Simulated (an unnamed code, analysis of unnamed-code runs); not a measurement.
# A defect in a sheet: V_Ca in monolayer CaHBr

Question: what does V_Ca cost in monolayer CaHBr, which spin state does it take, and where do its states lie against the vacuum level? Model: a cell of 54 host atoms with 1 Ca taken out, with vacuum above and below.

Main program and level: unnamed code; plane-wave PAW DFT, PBE and PBE0; supercells relaxed in a periodic cell with vacuum, the primitive cell and the final single points with the Coulomb interaction cut along the normal.

## Step 1: Set-up

The cell holds 53 atoms: 17 Ca, 18 H and 18 Br. Cell: a = 11.489 Å, b = 11.489 Å, c = 38.000 Å, α = 90.0°, β = 90.0°, γ = 90.0°. It derives from CaHBr (CaHBr monolayer (from P4/nmm)), repeated 3×3×1. Vacuum lies along c. Nearest the centre at fractional (0.500, 0.500, 0.466): H32 at 2.31 Å, H45 at 2.31 Å, H27 at 2.31 Å, H26 at 2.31 Å, Br53 at 3.04 Å, Br47 at 3.04 Å, Br35 at 3.04 Å, Br29 at 3.04 Å.

Structure file:

```xyz
53
Lattice="11.4891 0.0000 0.0000 0.0000 11.4891 0.0000 0.0000 0.0000 38.0000" Properties=species:S:1:pos:R:3
Ca    0.0000    0.0000   20.2971
Ca    1.9149    1.9149   17.7029
H     1.9149    0.0000   19.0000
H     0.0000    1.9149   19.0000
Br    1.9149    1.9149   21.6770
Br    0.0000    0.0000   16.3230
Ca    0.0000    3.8297   20.2971
Ca    1.9149    5.7446   17.7029
H     1.9149    3.8297   19.0000
H     0.0000    5.7446   19.0000
Br    1.9149    5.7446   21.6770
Br    0.0000    3.8297   16.3230
Ca    0.0000    7.6594   20.2971
Ca    1.9149    9.5743   17.7029
H     1.9149    7.6594   19.0000
H     0.0000    9.5743   19.0000
Br    1.9149    9.5743   21.6770
Br    0.0000    7.6594   16.3230
Ca    3.8297    0.0000   20.2971
Ca    5.7446    1.9149   17.7029
H     5.7446    0.0000   19.0000
H     3.8297    1.9149   19.0000
Br    5.7446    1.9149   21.6770
Br    3.8297    0.0000   16.3230
Ca    3.8297    3.8297   20.2971
H     5.7446    3.8297   19.0000
H     3.8297    5.7446   19.0000
Br    5.7446    5.7446   21.6770
Br    3.8297    3.8297   16.3230
Ca    3.8297    7.6594   20.2971
Ca    5.7446    9.5743   17.7029
H     5.7446    7.6594   19.0000
H     3.8297    9.5743   19.0000
Br    5.7446    9.5743   21.6770
Br    3.8297    7.6594   16.3230
Ca    7.6594    0.0000   20.2971
Ca    9.5743    1.9149   17.7029
H     9.5743    0.0000   19.0000
H     7.6594    1.9149   19.0000
Br    9.5743    1.9149   21.6770
Br    7.6594    0.0000   16.3230
Ca    7.6594    3.8297   20.2971
Ca    9.5743    5.7446   17.7029
H     9.5743    3.8297   19.0000
H     7.6594    5.7446   19.0000
Br    9.5743    5.7446   21.6770
Br    7.6594    3.8297   16.3230
Ca    7.6594    7.6594   20.2971
Ca    9.5743    9.5743   17.7029
H     9.5743    7.6594   19.0000
H     7.6594    9.5743   19.0000
Br    9.5743    9.5743   21.6770
Br    7.6594    7.6594   16.3230
```

The cell's shortest repeat is 11.5 Å.

## Step 2: The perfect sheet

One layer is cut from the bulk crystal and relaxed, atoms and in-plane cell, with the Coulomb interaction cut along the normal so that the layer doesn't feel its images.

The input, cell/input.yaml:

```yaml
crystal:
  lattice:
    - [3.858, 0.0, 0.0]
    - [0.0, 3.858, 0.0]
    - [0.0, 0.0, 29.22126]
  atoms:
    - { symbol: Ca, position: [0.0, 0.0, 0.5379019] }
    - { symbol: Ca, position: [0.5, 0.5, 0.4620981] }
    - { symbol: H, position: [0.5, 0.0, 0.5] }
    - { symbol: H, position: [0.0, 0.5, 0.5] }
    - { symbol: Br, position: [0.5, 0.5, 0.5893401] }
    - { symbol: Br, position: [0.0, 0.0, 0.4106599] }
  periodic: [true, true, false]
basis:
  ecutwfc: 420
  xc_grid: 2
hamiltonian:
  xc: pbe
kpoints:
  mp_grid: { grid: [9, 9, 1] }
scf:
  occupations: { method: fermi_dirac, width: 0.02 }
  max_iter: 100
relax:
  f_tol: 0.005
  max_steps: 60
  cell: {}
output:
  forces: true
checkpoint:
  write: "../cell.run"
  compress: false
  write_wavefunctions: false
  write_every: 100000
```

Run with:

```console
> dft run input.yaml --threads 4 --pin off --max-ram 10362MiB --backend cpu --events-out ev --progress --plain --runs-dir out
```

Numbers of over 12 decimals in the logs are rounded to 6 here.

Log:

```text
[... repeated set-up lines and file paths are left out, and long positions are rounded to six places ...]
Warning: crystal.periodic: the lattice vector that does not repeat stood 0.000° off the slab's normal, 29.221 Å along it as the deck builds it. [...]
crystal.periodic: the lattice vector that does not repeat stood 0.000° off the slab's normal, 29.221 Å along it as the deck builds it. [...]
Engine: dft, x86_64-unknown-linux-gnu
Pseudopotentials: kind: paw
Pseudopotential: Ca, paw, valence charge 10, recommended cutoff 420 eV (normal), Ca.paw
Pseudopotential: H, paw, valence charge 1, recommended cutoff 420 eV (normal), H.paw
Pseudopotential: Br, paw, valence charge 7, recommended cutoff 420 eV (normal), Br.paw
Functional definition: PBE
  parameter kappa = 0.804
  parameter beta = 0.066725
  exchange = pbe_x(kappa = kappa, mu = beta*pi^2/3)
  correlation = pbe_c(beta = beta)
Crystal: 6 atoms, lattice volume = 509.671 Å³
Basis set: ecut = 420 eV, 10043 PW (Γ), exchange–correlation on 54×54×480 points (8 copies of the dense FFT grid, shifted against one another)
Bands: 24, of which v1, the nominal top of the filled ones, is band 18 counted from 1 (17 counted from 0)
Symmetry: 16 space group operations
Space group: P4/nmm (ITA 129), of the structure as read, at distance tolerance 8.0e-5 Å
k-points: 15 of 81
Non-local potential: Ca, projectors of the file, l = 0: 3, l = 1: 2, l = 2: 2
Non-local potential: H, projectors of the file, l = 0: 2, l = 1: 1
Non-local potential: Br, projectors of the file, l = 0: 2, l = 1: 2, l = 2: 2
PAW form: soft (Blöchl's): semilocal exchange-correlation on the pseudo side does not see the compensation charge
PAW one-centre angular grid: Ca, 110 points (default); XC on 64 Gauss nodes
PAW one-centre angular grid: H, 110 points (default); XC on 64 Gauss nodes
PAW one-centre angular grid: Br, 110 points (default); XC on 64 Gauss nodes
Initial density: superposition of atomic densities (neutral atoms: chi_scale 0, normalization atom), corrected by the library's trained network
Initial wavefunctions: pseudopotential atomic-orbital guess
Functional: x = pbe(κ = 0.804, μ = 0.219515), c = pbe(β = 0.066725)
SCF iter   1: F=—  HF=-9239.692435 eV  |F-HF|=—  |Δ(HF+E_count)|=         —  Δρ=5.28e-4  dr2=1.29e-3  ethr=1.77e-3  ⟨swp⟩=24.4  Hψ=4381  notcnv=0
preconditioner: auto → Resta (q_TF=auto, 1.754 Å⁻¹)  ε∞=1.7  [insulator: Δε(μ)=4.559 eV  Ē_g=9.119 eV  σ=0.020 eV  W_gap=1.00  n_scr=46 (ndim 8)  ℏωp=7.4 eV  f_vac=0.738  D(μ)=0.00/eV (n_scr^D=0)  ε∞_Penn≈1.7  vacuum switching on, ρ_ref=6.0e-3 e/Å³]
SCF iter   2: F=—  HF=-9239.694053 eV  |F-HF|=—  |Δ(HF+E_count)|=   1.62e-3  Δρ=2.48e-4  dr2=2.12e-4  ethr=3.58e-6  ⟨swp⟩=3.9  Hψ=1084  notcnv=0  defer=23
[...]
relax step   5: F+E_penalty+E_count = -9239.88227025 eV  Δ(F+E_penalty+E_count) = -3.422e-4 eV  max|allowed force component| = 7.491e-3 eV/Å  Δτ_max = 0.0018 Å  P = -0.046 N/m  Ω = 502.575 Å³  energy of the carried Pulay correction = +4.336e-4 eV  fix = [c, alpha, beta]  reactions: c +0.000 N/m  (5 SCF iters, dr2 threshold 2.83e-8 eV, accepted)
[...]
relax step   7: F+E_penalty+E_count = -9239.88191175 eV  Δ(F+E_penalty+E_count) = +4.108e-4 eV  max|allowed force component| = 1.250e-4 eV/Å  Δτ_max = 0.0000 Å  P = -0.006 N/m  Ω = 502.222 Å³  fix = [c, alpha, beta]  reactions: c +0.000 N/m  stress off target by 5.67e-3 N/m on what of the cell is left free  SCF on the basis re-selected at this cell (its energy is not comparable with the rows above)  (6 SCF iters)
basis re-selected at this cell: Δ(F+E_penalty+E_count) = +4.108e-4 eV, ΔP = -0.003 N/m vs the last step (what re-selecting the basis moved, of the pressure what is left beyond the Pulay correction that the steps carried, after the strain that the cell walked [...]
SCF converged after 6 iterations
Free energy (F): -9239.881912 eV
Harris-Foulkes:  -9239.881912 eV  (|F-HF|=3.64e-12)
Internal energy: -9239.881912 eV  (E = F + TS)
E sigma→0 (E₀):  -9239.881912 eV
Fermi energy:    -4.728091 eV
--- Per-component energies (eV) ---
  E_band       = -714.877531
  E_kinetic    = 851.267102
  E_local      = -51944.328465  (includes V_loc(G=0)·N_el)
  E_nonlocal   = 270.127856
  E_hartree    = 25418.481046
  E_xc         = -823.657645
  E_vxc        = -575.585819  (∫ρ·V_xc dr)
  E_paw        = -6210.796060  (= ΣΔE_a)
  E_vpaw       = -153.317890  (= ΣTr[D̂ρ^β])
  E_aug_tail   = -0.002470  (compensation charges beyond the density's cutoff)
  E_ewald      = 23199.026724
  E_smearing   = -0.000000  (= −TS)
  E_closure    = -0.000000  (closes the sum)
  Σ components = -9239.881912   (vs F -9239.881912, Δ=0.00e0)
--- Forces (eV/Å), atoms counted from 1 ---
  atom   1  Ca     0.00000000    -0.00000000     0.00003515
  atom   2  Ca     0.00000000    -0.00000000    -0.00003515
  atom   3  H      0.00000000    -0.00000000    -0.00000000
  atom   4  H      0.00000000    -0.00000000     0.00000000
  atom   5  Br     0.00000000     0.00000000    -0.00012498
  atom   6  Br     0.00000000     0.00000000     0.00012498
  max |Σ_I F_I| component: 3.12e-24 eV/Å
--- 2D stress c σ (N/m, compression-positive) ---
       -0.005671       0.000000       0.000000
        0.000000      -0.005671       0.000000
        0.000000       0.000000       0.000000
  P = ½ c Tr σ = -0.0057 N/m
--- Relaxed structure (6 steps of the walk, 6 accepted, 1 SCFs on fresh bases) ---
  F+E_penalty+E_count = -9239.88191175 eV   max|allowed force component| = 1.250e-4 eV/Å   (the final SCF, on the basis selected at the relaxed cell)
  cell:  # Å, volume = 502.2223 Å³
    - [3.829703, 0, 0.0]
    - [0, 3.829703, 0.0]
    - [0.0, 0.0, 34.242521162104]
  atoms:
    - { symbol: Ca, position: [0, 0, 0.464561] }
    - { symbol: Ca, position: [0.500000, 0.500000, 0.388801] }
    - { symbol: H, position: [0.500000, 0, 0.426681] }
    - { symbol: H, position: [0, 0.500000, 0.426681] }
    - { symbol: Br, position: [0.500000, 0.500000, 0.504858] }
    - { symbol: Br, position: [0, 0, 0.348504] }
```

Wall time 12 s (4 threads of Intel Xeon 6975P-C (Granite Rapids), shared host); peak memory 0.82 GiB; 45 s of CPU time.

The in-plane vectors went from 3.858 and 3.858 Å, as in the bulk, to 3.830 and 3.830 Å; the layer is 5.35 Å thick between its outer atoms.

## Step 3: Does the sheet stay flat and symmetric?

The defect-free supercell is relaxed from atoms displaced by 0.08 Å at random. A buckling or a charge-density wave of the sheet itself would otherwise be counted to the defect.

The input, pristine.relax/input.yaml:

```yaml
crystal:
  lattice:
    - [11.4891101641, 0.0, 0.0]
    - [0.0, 11.4891101641, 0.0]
    - [0.0, 0.0, 17.0]
  atoms:
    - { symbol: Ca, position: [0.0, 0.0, 0.5762996175] }
    - { symbol: Ca, position: [0.1666666667, 0.1666666667, 0.4237003825] }
    - { symbol: H, position: [0.1666666667, 0.0, 0.5] }
    - { symbol: H, position: [0.0, 0.1666666667, 0.5] }
[... 44 atom lines left out ...]
    - { symbol: Ca, position: [0.6666666667, 0.6666666667, 0.5762996175] }
    - { symbol: Ca, position: [0.8333333333, 0.8333333333, 0.4237003825] }
    - { symbol: H, position: [0.8333333333, 0.6666666667, 0.5] }
    - { symbol: H, position: [0.6666666667, 0.8333333333, 0.5] }
    - { symbol: Br, position: [0.8333333333, 0.8333333333, 0.6574693028] }
    - { symbol: Br, position: [0.6666666667, 0.6666666667, 0.3425306972] }
basis:
  ecutwfc: 420
  xc_grid: 2
hamiltonian:
  xc: pbe
kpoints:
  mp_grid: { grid: [2, 2, 1] }
scf:
  occupations: { method: fermi_dirac, width: 0.01 }
  max_iter: 100
output:
  forces: true
relax:
  f_tol: 0.015
  max_steps: 100
  random_displacement: { amplitude: 0.08, seed: 5946 }
```

Log:

```text
[...]
Crystal: 54 atoms, lattice volume = 2243.994 Å³
Basis set: ecut = 420 eV, 43817 PW (Γ), exchange–correlation on 160×160×240 points (8 copies of the dense FFT grid, shifted against one another)
Bands: 216, of which v1, the nominal top of the filled ones, is band 162 counted from 1 (161 counted from 0)
Symmetry: 1 space group operations
k-points: 4
[...]
SCF iter   1: F=—  HF=-83158.329540 eV  |F-HF|=—  |Δ(HF+E_count)|=         —  Δρ=8.03e-4  dr2=1.67e-2  ethr=1.77e-3  ⟨swp⟩=14.8  Hψ=5662  notcnv=0  defer=81
[...]
SCF iter   6: F=-83158.343388 eV  HF=-83158.343388 eV  |F-HF|=1.57e-7  |Δ(HF+E_count)|=   8.84e-7  Δρ=2.23e-6  dr2=1.21e-7  ethr=5.70e-10  ⟨swp⟩=2.0  Hψ=2554  notcnv=0
SCF 1 converged in 6 iterations: F = -83158.343388 eV  dr2 = 1.21e-7
[...]
- { symbol: Br, position: [-0.000182, 0.666733, 0.342460] }
    - { symbol: Ca, position: [0.333177, 0.000140, 0.576261] }
    - { symbol: Ca, position: [0.499810, 0.166816, 0.423625] }
    - { symbol: H, position: [0.499820, 0.000159, 0.499913] }
    - { symbol: H, position: [0.333178, 0.166811, 0.499956] }
    - { symbol: Br, position: [0.499760, 0.166772, 0.657440] }
    - { symbol: Br, position: [0.333128, 0.000110, 0.342498] }
[...]
- { symbol: Ca, position: [0.666503, 0.333416, 0.576207] }
    - { symbol: Ca, position: [0.833190, 0.500099, 0.423657] }
    - { symbol: H, position: [0.833149, 0.333447, 0.499965] }
    - { symbol: H, position: [0.666477, 0.500042, 0.499951] }
    - { symbol: Br, position: [0.833140, 0.500080, 0.657431] }
    - { symbol: Br, position: [0.666515, 0.333456, 0.342463] }
    - { symbol: Ca, position: [0.666509, 0.666773, 0.576202] }
    - { symbol: Ca, position: [0.833167, 0.833457, 0.423652] }
    - { symbol: H, position: [0.833182, 0.666797, 0.499920] }
    - { symbol: H, position: [0.666490, 0.833483, 0.499918] }
    - { symbol: Br, position: [0.833077, 0.833394, 0.657412] }
    - { symbol: Br, position: [0.666438, 0.666739, 0.342539] }
[key lines of the parts left out:]
SCF converged after 5 iterations
Free energy (F): -83158.934969 eV
Fermi energy:    0.426860 eV
```

Elapsed: 51 s, on 4 threads; peak memory 7.8 GiB.

At a 2×2×1 Γ-centred mesh the symmetric supercell lies within 1 meV an atom of the primitive cell's dense mesh.

It returns to the energy of the symmetric cell, so the symmetric sheet is kept as the host.

## Step 4: Band edges against the vacuum level

With the interaction cut along the normal, the potential far from the sheet is the zero of energy, so band edges and defect states of different cells share one scale, as long as a cell has no dipole along the normal.

The input, host/input.yaml:

```yaml
crystal:
  lattice:
    - [3.829703388, 0.0, 0.0]
    - [0.0, 3.829703388, 0.0]
    - [0.0, 0.0, 38.0]
  atoms:
    - { symbol: Ca, position: [0.0, 0.0, 0.5341340394] }
    - { symbol: Ca, position: [0.5, 0.5, 0.4658659606] }
    - { symbol: H, position: [0.5, 0.0, 0.5] }
    - { symbol: H, position: [0.0, 0.5, 0.5] }
    - { symbol: Br, position: [0.5, 0.5, 0.5704467933] }
    - { symbol: Br, position: [0.0, 0.0, 0.4295532067] }
  periodic: [true, true, false]
basis:
  ecutwfc: 420
  xc_grid: 2
hamiltonian:
  xc: pbe
kpoints:
  mp_grid: { grid: [6, 6, 1] }
  band_path: { path: [VBM, CBM], npoints: 1 }
scf:
  occupations: { method: fixed }
  max_iter: 100
output:
  forces: true
  eigenvalues: true
  write_potential: true
  volumetric_format: npy
```

Log:

```text
[...]
Crystal: 6 atoms, lattice volume = 557.332 Å³
Basis set: ecut = 420 eV, 10887 PW (Γ), exchange–correlation on 54×54×512 points (8 copies of the dense FFT grid, shifted against one another)
Bands: 24, of which v1, the nominal top of the filled ones, is band 18 counted from 1 (17 counted from 0)
Symmetry: 16 space group operations
[...]
k-points: 10 of 36
[...]
SCF iter   1: F=—  HF=-9239.880123 eV  |F-HF|=—  |Δ(HF+E_count)|=         —  Δρ=5.18e-4  dr2=1.37e-3  ethr=1.77e-3  ⟨swp⟩=10.8  Hψ=1699  notcnv=0  defer=38
[...]
SCF iter   6: F=-9239.881664 eV  HF=-9239.881663 eV  |F-HF|=3.68e-8  |Δ(HF+E_count)|=   2.15e-8  Δρ=1.28e-6  dr2=1.34e-8  ethr=2.78e-10  ⟨swp⟩=45.0  Hψ=4155  notcnv=0
SCF 1 converged in 6 iterations: F = -9239.881664 eV  dr2 = 1.34e-8
[...]
NSCF: frozen V_eff on 10 k-points
[...]
WARN: The output density's exchange-correlation potential varies sharply where the density is thin. Do not read a vacuum level from v_tot or v_xc, or from such a field of the output density. [...]
SCF converged after 6 iterations
Free energy (F): -9239.881664 eV
[...]
Internal energy: -9239.881664 eV  (E = F + TS)
E sigma→0 (E₀):  -9239.881664 eV
Fermi energy:    -6.858572 eV
[...]
--- Forces (eV/Å), atoms counted from 1 ---
  atom   1  Ca    -0.00000000     0.00000000     0.00016674
  atom   2  Ca    -0.00000000     0.00000000    -0.00016674
  atom   3  H      0.00000000     0.00000000    -0.00000000
  atom   4  H      0.00000000     0.00000000     0.00000000
  atom   5  Br     0.00000000     0.00000000    -0.00030386
  atom   6  Br     0.00000000     0.00000000     0.00030386
  max |Σ_I F_I| component: 3.79e-19 eV/Å
--- Band table (eV; the first three rows and the last of 10) ---
[...]
[... further k-points left out ...]
  ° read free of the cell's end (the report's vacuum.weakly_bound_levels)
```

Run time: 4.4 s. Hardware: 4 threads; peak memory 0.82 GiB; 16 s of CPU time.

Reading the cycles: dr2 is the Hartree energy of the density residual (eV), the measure of convergence; HF is the Harris–Foulkes estimate of the energy, which meets the free energy F at convergence.

The band edges were searched for over the zone, on the density of this mesh. The valence top lies 6.85 eV and the conduction bottom 2.63 eV below the vacuum level: a gap of 4.22 eV.

(Continued in part 2 of 3.)

[Logs are printed without paths, hosts, clocks, repeated set-up lines and the standing remarks that a program may print on its own settings, such as how far it seeks lower states.]

[Hosts, paths, dates, database ids (printed as entryN), source tags and the programs' standing remarks are cut or masked in the printed files.]

[Maps of the electrostatic potential energy from the unnamed code leave out the sawtooth potential of an applied field or a dipole correction, so their vacuum need not be flat.]
